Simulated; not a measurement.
# RbBr: band edges against volume

How does the volume move the gap of RbBr?

Method: DFT LDA, scalar-relativistic, plane waves, PAW.

Most raw output is cut from this account.

The database entry behind the starting cell differs from later determinations by our own check (about 0.5 % short), so it need not match the best structure at ambient conditions.

### Step 1. The starting structure

The structure is cubic, space group Fm-3m (No. 225). Conventional cell: a = 6.854 Å, b = 6.854 Å, c = 6.854 Å, α = 90.00°, β = 90.00°, γ = 90.00°. Rb has 6 Br at 3.43 Å nearest. Nearest to Br lie 6 Rb at 3.43 Å. Farther neighbours and most contacts between anions are not listed.

### Step 2. Run at the given cell

The cell keeps its given size, so that the results do not carry the functional's error in volume. Symmetry or small forces leave the ions in place.

Input file input.yaml:

```yaml
crystal:
  lattice:
    - [0.0, 3.427, 3.427]
    - [3.427, 0.0, 3.427]
    - [3.427, 3.427, 0.0]
  atoms:
    - { symbol: Rb, position: [0.0, 0.0, 0.0] }
    - { symbol: Br, position: [0.5, 0.5, 0.5] }
kpoints:
  mp_grid: { grid: [6, 6, 6] }
hamiltonian:
  xc: lda
scf:
  occupations: { method: gaussian, width: 0.02 }
output:
  forces: true
  stress: true
  eigenvalues: true
  populations: true
  write_density: true
  write_potential: true
  elf: true
  volumetric_format: npy
```

Command:

```sh
> dft run input.yaml --threads 4 --pin off --max-ram 8192MiB --backend cpu --events-out ev --progress --plain --runs-dir out
```

It took 0.42 s on 4 threads of Intel Xeon Platinum 8488C (Sapphire Rapids), shared host; peak memory 0.4 GiB.

This step gave:

- free energy: -5868.1001 eV
- pressure: -1.230 GPa
- energy per atom: -2934.0501 eV
- volume per atom: 40.25 Å³/atom
- VBM k: 0, 0, 0
- CBM k: 0, 0, 0
- gap on the ground-state mesh: 3.950 eV
- direct gap on the ground-state mesh: 3.950 eV

ELF in the ac plane of the conventional cell at fractional y = 0.000, with atoms of Rb and Br within 0.2 Å of it. It is the smooth field of the valence electrons, not physical close to the nuclei.

Values, 10 rows by 16 columns, each cell a mean:
```
0.60 0.82 0.69 0.14 0.26 0.76 0.82 0.50 0.40 0.75 0.83 0.48 0.09 0.48 0.83 0.68
0.58 0.48 0.22 0.03 0.14 0.51 0.70 0.77 0.77 0.74 0.61 0.27 0.04 0.13 0.40 0.56
0.28 0.24 0.17 0.06 0.02 0.06 0.12 0.17 0.18 0.15 0.09 0.03 0.03 0.13 0.22 0.27
0.82 0.81 0.70 0.34 0.05 0.20 0.57 0.72 0.73 0.65 0.36 0.06 0.17 0.61 0.79 0.83
0.21 0.66 0.84 0.50 0.10 0.53 0.84 0.57 0.42 0.79 0.73 0.17 0.27 0.78 0.81 0.34
0.40 0.75 0.83 0.48 0.09 0.48 0.83 0.68 0.60 0.82 0.69 0.14 0.26 0.76 0.82 0.50
0.77 0.74 0.61 0.27 0.04 0.13 0.40 0.56 0.58 0.48 0.22 0.03 0.14 0.51 0.70 0.77
0.18 0.15 0.09 0.03 0.03 0.13 0.22 0.27 0.28 0.24 0.17 0.06 0.02 0.06 0.12 0.17
0.73 0.65 0.36 0.06 0.17 0.61 0.79 0.83 0.82 0.81 0.70 0.34 0.05 0.20 0.57 0.72
0.42 0.79 0.73 0.17 0.27 0.78 0.81 0.34 0.21 0.66 0.84 0.50 0.10 0.53 0.84 0.57
```
Columns run along a (6.9 Å), rows up along c (6.9 Å), edges of the conventional cell, whose origin can differ from the input's. Atoms in or near the plane, at fractional coordinates: Rb at (0.00, 0.00), Rb at (0.50, 0.50), Br at (0.50, 0.00), Br at (0.00, 0.50).

Valence density in the ac plane of the conventional cell at fractional y = 0.000, with atoms of Rb and Br within 0.2 Å of it. It is the smooth field of the valence electrons, not physical close to the nuclei.

Ten even steps from '_' (0.0 e/Å³) to '@' (2.0 e/Å³), each cell a mean:
```
%%@@++..____..==++::--++::______::%%@@
%%**::______..::==++++--..______..==%%
--::__________..::--::..__________..::
__________________..__________________
______________________________________
______________________________________
::::..__________::--::..__________..::
++==::________::**%%##==..______..--++
::++==..____..++@@%%@@##::______::++--
..====..____..**@@**%%%%--____..--++::
==++--..____..==%%@@@@**::______::==++
==--..________..==**++::________..::==
....____________......____________....
______________________________________
______________________________________
..______________......______________..
++--..________..--====::..________::++
@@%%--______..--++==++==::______::**@@
**@@++..____..====..::++::______--%%%%
```
Columns run along a (6.9 Å), rows up along c (6.9 Å), edges of the conventional cell, whose origin can differ from the input's. Atoms in or near the plane, at fractional coordinates: Rb at (0.00, 0.00), Rb at (0.50, 0.50), Br at (0.50, 0.00), Br at (0.00, 0.50).

Electrostatic potential energy in the ac plane of the conventional cell at fractional y = 0.000, with atoms of Rb and Br within 0.2 Å of it. With pseudopotentials it is smooth inside the atoms' cores, unlike the true potential.

Ten even steps from '_' (-93 eV) to '@' (7 eV), each cell a mean:
```
__..##@@@@@@@@##--..::++@@@@@@@@%%==__
--**%%@@@@@@@@%%**==++%%@@@@@@@@@@##==
%%%%@@@@@@@@@@@@@@%%%%@@@@@@@@@@@@@@%%
@@@@@@@@@@@@@@@@@@@@@@@@@@@@@@@@@@@@@@
@@@@@@@@@@@@@@@@@@@@@@@@@@@@@@@@@@@@@@
@@@@@@@@@@@@@@@@@@@@@@@@@@@@@@@@@@@@@@
%%@@@@@@@@@@@@@@%%%%%%@@@@@@@@@@@@@@@@
==**@@@@@@@@@@%%**--==##@@@@@@@@@@%%++
..--##@@@@@@@@##..____==%%@@@@@@%%++::
..::##@@@@@@@@**______--%%@@@@@@%%==..
::==%%@@@@@@@@##--__..**%%@@@@@@@@**--
**%%@@@@@@@@@@@@##**##%%@@@@@@@@@@%%##
@@@@@@@@@@@@@@@@@@@@@@@@@@@@@@@@@@@@@@
@@@@@@@@@@@@@@@@@@@@@@@@@@@@@@@@@@@@@@
@@@@@@@@@@@@@@@@@@@@@@@@@@@@@@@@@@@@@@
@@@@@@@@@@@@@@@@@@@@@@@@@@@@@@@@@@@@@@
**%%@@@@@@@@@@@@%%####@@@@@@@@@@@@%%##
..==%%@@@@@@@@%%==::--**@@@@@@@@%%**..
__..**@@@@@@@@**::....==%%@@@@@@%%--__
```
Columns run along a (6.9 Å; values clipped at the 3rd and 97th percentile), rows up along c (6.9 Å), edges of the conventional cell, whose origin can differ from the input's. Atoms in or near the plane, at fractional coordinates: Rb at (0.00, 0.00), Rb at (0.50, 0.50), Br at (0.50, 0.00), Br at (0.00, 0.50).

### Step 3. Another volume, V/V0 1.06

The next volume of the series.

The cell differs from the one that the last finished run ended in (a 4.847 → 4.942 Å, b 4.847 → 4.942 Å, c 4.847 → 4.942 Å).

input.yaml, the sections that differ from step 2:

```yaml
crystal:
  lattice:
    - [0.0, 3.4942131424, 3.4942131424]
    - [3.4942131424, 0.0, 3.4942131424]
    - [3.4942131424, 3.4942131424, 0.0]
  atoms:
    - { symbol: Rb, position: [0.0, 0.0, 0.0] }
    - { symbol: Br, position: [0.5, 0.5, 0.5] }
output:
  forces: true
  stress: true
  eigenvalues: true
  write_density: true
  write_potential: true
  elf: true
  volumetric_format: npy
# kpoints, hamiltonian, scf: as in step 2
```

Run time: 0.5 s. Hardware: 4 threads; peak memory 0.4 GiB; 1.4 s of CPU time.

This step gave:

- free energy: -5868.0538 eV
- pressure: -1.804 GPa
- energy per atom: -2934.0269 eV
- volume per atom: 42.66 Å³/atom
- gap on the ground-state mesh: 3.816 eV
- direct gap on the ground-state mesh: 3.816 eV

ELF in the ac plane of the conventional cell at fractional y = 0.000, with atoms of Rb and Br within 0.2 Å of it. It is the smooth field of the valence electrons, not physical close to the nuclei.

Values, 10 rows by 16 columns, each cell a mean:
```
0.61 0.83 0.68 0.13 0.26 0.75 0.83 0.51 0.41 0.76 0.83 0.47 0.08 0.46 0.83 0.69
0.57 0.46 0.20 0.03 0.14 0.50 0.69 0.76 0.77 0.73 0.60 0.26 0.03 0.12 0.38 0.54
0.27 0.24 0.17 0.06 0.02 0.06 0.12 0.16 0.18 0.14 0.08 0.03 0.03 0.12 0.21 0.26
0.82 0.80 0.69 0.34 0.05 0.18 0.55 0.71 0.73 0.63 0.34 0.05 0.17 0.60 0.78 0.83
0.22 0.67 0.84 0.49 0.09 0.51 0.84 0.59 0.43 0.79 0.72 0.16 0.27 0.77 0.82 0.36
0.41 0.76 0.83 0.47 0.08 0.46 0.83 0.69 0.61 0.83 0.68 0.13 0.26 0.75 0.83 0.51
0.77 0.73 0.60 0.26 0.03 0.12 0.38 0.54 0.57 0.46 0.20 0.03 0.14 0.50 0.69 0.76
0.18 0.14 0.08 0.03 0.03 0.12 0.21 0.26 0.27 0.24 0.17 0.06 0.02 0.06 0.12 0.16
0.73 0.63 0.34 0.05 0.17 0.60 0.78 0.83 0.82 0.80 0.69 0.34 0.05 0.18 0.55 0.71
0.43 0.79 0.72 0.16 0.27 0.77 0.82 0.36 0.22 0.67 0.84 0.49 0.09 0.51 0.84 0.59
```
Columns run along a (7.0 Å), rows up along c (7.0 Å), edges of the conventional cell, whose origin can differ from the input's. Atoms in or near the plane, at fractional coordinates: Rb at (0.00, 0.00), Rb at (0.50, 0.50), Br at (0.50, 0.00), Br at (0.00, 0.50).

Valence density in the ac plane of the conventional cell at fractional y = 0.000, with atoms of Rb and Br within 0.2 Å of it. It is the smooth field of the valence electrons, not physical close to the nuclei.

Ten even steps from '0' (0.0 e/Å³) to '9' (2.0 e/Å³), each cell a mean:
```
8941001452452000279
8620000245531000147
3200000122210000012
0000000000000000000
0000000000000000000
0000000000000000000
2210000012210000012
5420000268741000135
2531001598972000254
1441001596882000252
4531000389961000245
4310000135520000124
1100000001100000001
0000000000000000000
0000000000000000000
1000000011100000001
5310000134321000024
9830001354542000269
6951001441252000388
```
Columns run along a (7.0 Å), rows up along c (7.0 Å), edges of the conventional cell, whose origin can differ from the input's. Atoms in or near the plane, at fractional coordinates: Rb at (0.00, 0.00), Rb at (0.50, 0.50), Br at (0.50, 0.00), Br at (0.00, 0.50).

Electrostatic potential energy in the ac plane of the conventional cell at fractional y = 0.000, with atoms of Rb and Br within 0.2 Å of it. With pseudopotentials it is smooth inside the atoms' cores, unlike the true potential.

Values in eV, 10 rows by 16 columns, each cell a mean:
```
-74 -40  -4   4   6   4 -18 -54 -61 -34   0   6   5   0 -22 -66
 -4   0   3   6   6   6   5   0  -1   3   6   7   6   4   1  -3
  5   6   6   7   6   6   5   5   5   5   6   6   7   6   6   5
-11  -1   5   6   6   4  -1 -11 -14  -5   2   5   6   6   2  -8
-70 -44  -2   5   5  -1 -29 -80 -86 -52  -6   3   6   3 -25 -65
-61 -34   0   6   5   0 -22 -66 -74 -40  -4   4   6   4 -18 -54
 -1   3   6   7   6   4   1  -3  -4   0   3   6   6   6   5   0
  5   5   6   6   7   6   6   5   5   6   6   7   6   6   5   5
-14  -5   2   5   6   6   2  -8 -11  -1   5   6   6   4  -1 -11
-86 -52  -6   3   6   3 -25 -65 -70 -44  -2   5   5  -1 -29 -80
```
Columns run along a (7.0 Å; values clipped at the 3rd and 97th percentile), rows up along c (7.0 Å), edges of the conventional cell, whose origin can differ from the input's. Atoms in or near the plane, at fractional coordinates: Rb at (0.00, 0.00), Rb at (0.50, 0.50), Br at (0.50, 0.00), Br at (0.00, 0.50).

At this level the gap is 3.82 eV on the k-mesh of the self-consistent run, which can miss the band edges.

### Step 4. Band mesh and path, V/V0 1.06

Transport needs the bands over the whole zone. They are solved at fixed density on 12×12×12 points, with empty bands.

input.yaml, the sections that differ from step 3:

```yaml
kpoints:
  mp_grid: { grid: [6, 6, 6] }
  band_path:
    path:
      - [[0.0, 0.0, 0.0], [0.5, 0.0, 0.5], [0.625, 0.25, 0.625]]
      - [[0.375, 0.375, 0.75], [0.0, 0.0, 0.0], [0.5, 0.5, 0.5], [0.5, 0.25, 0.75], [0.5, 0.0, 0.5]]
    npoints: 8
scf:
  occupations: { method: gaussian, width: 0.01 }
  n_extra_bands: 8
output:
  eigenvalues: true
  boltztrap: { nscf_kmesh: [12, 12, 12] }
checkpoint:
  read: start.run
  write: ck
  compress: false
  write_wavefunctions: false
  write_every: 100000
# crystal, hamiltonian: as in step 3
```

Run time: 1.1 s. Hardware: 4 threads; peak memory 0.38 GiB; 3.5 s of CPU time.

The electronic bands at the labelled points (eV, zero at the Fermi level of the run; v1 is the highest filled band, c1 the lowest empty one):

| point | v3 | v2 | v1 | c1 | c2 | c3 | c4 |
| --- | --- | --- | --- | --- | --- | --- | --- |
| Γ | -1.91 | -1.91 | -1.91 | 1.91 | 5.12 | 5.12 | 5.12 |
| halfway | -2.49 | -2.01 | -2.01 | 3.25 | 4.08 | 6.46 | 6.50 |
| X | -2.39 | -2.07 | -2.07 | 3.46 | 4.67 | 6.62 | 7.05 |
| halfway | -2.37 | -2.17 | -2.10 | 3.65 | 4.92 | 6.32 | 6.92 |
| U | -2.39 | -2.33 | -2.16 | 4.13 | 5.62 | 5.76 | 6.49 |
| jump to K | -2.39 | -2.33 | -2.16 | 4.13 | 5.62 | 5.76 | 6.49 |
| halfway | -2.56 | -2.16 | -2.06 | 3.55 | 4.75 | 5.86 | 6.53 |
| Γ | -1.91 | -1.91 | -1.91 | 1.91 | 5.12 | 5.12 | 5.12 |
| halfway | -2.46 | -2.08 | -2.08 | 3.15 | 4.91 | 5.80 | 5.80 |
| L | -2.86 | -2.23 | -2.23 | 4.41 | 5.29 | 7.19 | 7.19 |
| halfway | -2.65 | -2.25 | -2.21 | 4.62 | 5.08 | 6.42 | 6.64 |
| W | -2.37 | -2.26 | -2.26 | 4.82 | 4.82 | 5.81 | 6.21 |
| halfway | -2.36 | -2.23 | -2.13 | 3.83 | 5.12 | 6.00 | 6.77 |
| X | -2.39 | -2.07 | -2.07 | 3.46 | 4.67 | 6.62 | 7.05 |

The path shows a direct gap of 3.82 eV (valence top at Γ, conduction bottom at Γ).

### Step 5. Effective masses, V/V0 1.06

The curvature is taken from levels at small steps around each extremum, in 13 directions and at two step lengths.

input.yaml, the sections that differ from step 4:

```yaml
kpoints:
  mp_grid: { grid: [6, 6, 6] }
output:
  eigenvalues: true
  eigenstates:
    kpoints:
      - [0.0, 0.0, 0.0]
      - [0.0, 0.00444897, 0.00444897]
      - [0.00444897, 0.0, 0.00444897]
      - [0.00444897, 0.00444897, 0.0]
      - [0.003145897, 0.003145897, 0.006291794]
      - [-0.003145897, 0.003145897, 0.0]
      - [0.003145897, 0.006291794, 0.003145897]
      - [-0.003145897, 0.0, 0.003145897]
      [... 98 more points cut here ...]
# crystal, hamiltonian, scf, checkpoint: as in step 4
```

Run time: 1.3 s. Hardware: 4 threads; peak memory 0.42 GiB.

Numbers from this step:

```
gap                             : 3.816 eV
least direct gap at the extrema : 3.816 eV
```

Principal masses from central differences at 0.008 and 0.03 1/Å; none where several bands meet, where no mass tensor could be fitted or where the gap at the point is too small for a parabola. Band extrema:

| band | point | k1 | k2 | k3 | valleys in the zone | degeneracy | E - E_VBM (eV) | direct gap there (eV) | m1 (m_e) | m2 (m_e) | m3 (m_e) | DOS mass of one valley (m_e) | conductivity mass (m_e) | non-parabolicity (1/eV) |
| --- | --- | --- | --- | --- | --- | --- | --- | --- | --- | --- | --- | --- | --- | --- |
| conduction | Γ | 0 | 0 | 0 | 1 | 1 | 3.816 | 3.816 | 0.364 | 0.364 | 0.364 | 0.364 | 0.364 | - |
| valence | Γ | 0 | 0 | 0 | 1 | 3 | 0 | 3.816 | - | - | - | - | - | - |

Cartesian directions of the cell. Directional masses, by row:

| band | point | branch from the edge | offset from the edge (eV) | m along 100 (m_e) | m along 010 (m_e) | m along 001 (m_e) | m along 110 (m_e) | m along 101 (m_e) | m along 011 (m_e) | m along 111 (m_e) |
| --- | --- | --- | --- | --- | --- | --- | --- | --- | --- | --- |
| conduction | Γ | 1 | 0 | 0.364 | 0.364 | 0.364 | 0.364 | 0.364 | 0.364 | 0.364 |
| valence | Γ | 1 | 0 | 5.29 | 5.29 | 5.29 | 5.26 | 5.26 | 5.26 | 2.69 |
| valence | Γ | 2 | 0 | 5.29 | 5.29 | 5.29 | 2.16 | 2.16 | 2.16 | 2.69 |
| valence | Γ | 3 | 0 | 0.556 | 0.556 | 0.556 | 0.658 | 0.658 | 0.658 | 0.699 |

Band alignment, in eV, zero at the valence-band maximum:

|  | energy (eV) |
| --- | --- |
| conduction Γ | 3.82 |
| valence Γ | 0.00 |
| valence Γ | 0.00 |
| valence Γ | 0.00 |

At V/V0 = 1.06 the gap is 3.82 eV, from Γ to Γ.

### Step 6. Another volume, V/V0 1.03

The cell differs from the one that the last finished run ended in (a 4.942 → 4.894 Å, b 4.942 → 4.894 Å, c 4.942 → 4.894 Å).

Input file input.yaml:

```yaml
crystal:
  lattice:
    - [0.0, 3.4609328999, 3.4609328999]
    - [3.4609328999, 0.0, 3.4609328999]
    - [3.4609328999, 3.4609328999, 0.0]
  atoms:
    - { symbol: Rb, position: [0.0, 0.0, 0.0] }
    - { symbol: Br, position: [0.5, 0.5, 0.5] }
kpoints:
  mp_grid: { grid: [6, 6, 6] }
hamiltonian:
  xc: lda
scf:
  occupations: { method: gaussian, width: 0.02 }
output:
  forces: true
  stress: true
  eigenvalues: true
```

It took 0.38 s on 4 threads; peak memory 0.39 GiB; 0.98 s of CPU time.

The run ends at a pressure of -1.55 GPa.

### Step 7. Bands over the whole zone, V/V0 1.03

input.yaml, the sections that differ from step 6:

```yaml
kpoints:
  mp_grid: { grid: [6, 6, 6] }
  band_path:
    path:
      - [[0.0, 0.0, 0.0], [0.5, 0.0, 0.5], [0.625, 0.25, 0.625]]
      - [[0.375, 0.375, 0.75], [0.0, 0.0, 0.0], [0.5, 0.5, 0.5], [0.5, 0.25, 0.75], [0.5, 0.0, 0.5]]
    npoints: 8
scf:
  occupations: { method: gaussian, width: 0.01 }
  n_extra_bands: 8
output:
  eigenvalues: true
  boltztrap: { nscf_kmesh: [12, 12, 12] }
checkpoint:
  read: start.run
  write: ck
  compress: false
  write_wavefunctions: false
  write_every: 100000
# crystal, hamiltonian: as in step 6
```

It took 1.1 s on 4 threads; peak memory 0.39 GiB.

Electronic bands along the path, in eV, zero at the Fermi level of the run; v1 is the highest filled band, c1 the lowest empty one:

| point | v3 | v2 | v1 | c1 | c2 | c3 | c4 |
| --- | --- | --- | --- | --- | --- | --- | --- |
| Γ | -1.94 | -1.94 | -1.94 | 1.94 | 5.09 | 5.09 | 5.09 |
| halfway | -2.55 | -2.04 | -2.04 | 3.31 | 4.03 | 6.47 | 6.53 |
| X | -2.43 | -2.10 | -2.10 | 3.40 | 4.74 | 6.73 | 7.07 |
| halfway | -2.42 | -2.21 | -2.13 | 3.60 | 5.01 | 6.41 | 7.00 |
| U | -2.44 | -2.37 | -2.20 | 4.10 | 5.72 | 5.81 | 6.57 |
| jump to K | -2.44 | -2.37 | -2.20 | 4.10 | 5.72 | 5.81 | 6.57 |
| halfway | -2.63 | -2.21 | -2.10 | 3.62 | 4.73 | 5.86 | 6.56 |
| Γ | -1.94 | -1.94 | -1.94 | 1.94 | 5.09 | 5.09 | 5.09 |
| halfway | -2.52 | -2.12 | -2.12 | 3.21 | 4.90 | 5.80 | 5.80 |
| L | -2.94 | -2.29 | -2.29 | 4.45 | 5.36 | 7.24 | 7.24 |
| halfway | -2.72 | -2.29 | -2.27 | 4.65 | 5.11 | 6.51 | 6.71 |
| W | -2.43 | -2.30 | -2.30 | 4.82 | 4.82 | 5.90 | 6.30 |
| halfway | -2.40 | -2.27 | -2.17 | 3.79 | 5.21 | 6.07 | 6.86 |
| X | -2.43 | -2.10 | -2.10 | 3.40 | 4.74 | 6.73 | 7.07 |

The path shows a direct gap of 3.88 eV (valence top at Γ, conduction bottom at Γ).

### Step 8. Effective masses, V/V0 1.03

input.yaml, the sections that differ from step 7:

```yaml
kpoints:
  mp_grid: { grid: [6, 6, 6] }
output:
  eigenvalues: true
  eigenstates:
    kpoints:
      - [0.0, 0.0, 0.0]
      - [0.0, 0.004406597, 0.004406597]
      - [0.004406597, 0.0, 0.004406597]
      - [0.004406597, 0.004406597, 0.0]
      - [0.003115934, 0.003115934, 0.006231869]
      - [-0.003115934, 0.003115934, 0.0]
      - [0.003115934, 0.006231869, 0.003115934]
      - [-0.003115934, 0.0, 0.003115934]
      [... 98 more points cut here ...]
# crystal, hamiltonian, scf, checkpoint: as in step 7
```

The job ended after 1.5 s (4 threads; peak memory 0.41 GiB).

Principal masses from central differences at 0.008 and 0.03 1/Å; none where several bands meet, where no mass tensor could be fitted or where the gap at the point is too small for a parabola. Band extrema:

| band | point | k1 | k2 | k3 | valleys in the zone | degeneracy | E - E_VBM (eV) | direct gap there (eV) | m1 (m_e) | m2 (m_e) | m3 (m_e) | DOS mass of one valley (m_e) | conductivity mass (m_e) | non-parabolicity (1/eV) |
| --- | --- | --- | --- | --- | --- | --- | --- | --- | --- | --- | --- | --- | --- | --- |
| conduction | Γ | 0 | 0 | 0 | 1 | 1 | 3.881 | 3.881 | 0.358 | 0.358 | 0.358 | 0.358 | 0.358 | - |
| valence | Γ | 0 | 0 | 0 | 1 | 3 | 0 | 3.881 | - | - | - | - | - | - |

At V/V0 = 1.03 the gap is 3.88 eV, from Γ to Γ, against 3.82 eV (Γ to Γ) at 1.06.

### Step 9. Another volume, V/V0 0.97

The cell differs from the one that the last finished run ended in (a 4.894 → 4.798 Å, b 4.894 → 4.798 Å, c 4.894 → 4.798 Å).

Input file input.yaml:

```yaml
crystal:
  lattice:
    - [0.0, 3.3923814715, 3.3923814715]
    - [3.3923814715, 0.0, 3.3923814715]
    - [3.3923814715, 3.3923814715, 0.0]
  atoms:
    - { symbol: Rb, position: [0.0, 0.0, 0.0] }
    - { symbol: Br, position: [0.5, 0.5, 0.5] }
kpoints:
  mp_grid: { grid: [6, 6, 6] }
hamiltonian:
  xc: lda
scf:
  occupations: { method: gaussian, width: 0.02 }
output:
  forces: true
  stress: true
  eigenvalues: true
```

Wall time 0.55 s (4 threads); peak memory 0.38 GiB.

The run ends at a pressure of -0.84 GPa.

[end of part 1 of 2]

[Launcher and loader lines and one remark on files are left out of these logs.]

[Logs are printed without paths, hosts, clocks, repeated set-up lines and the standing remarks that a program may print on its own settings, such as how far it seeks lower states.]

[Hosts, paths, dates, database ids (printed as entryN), source tags and the programs' standing remarks are cut or masked in the printed files.]
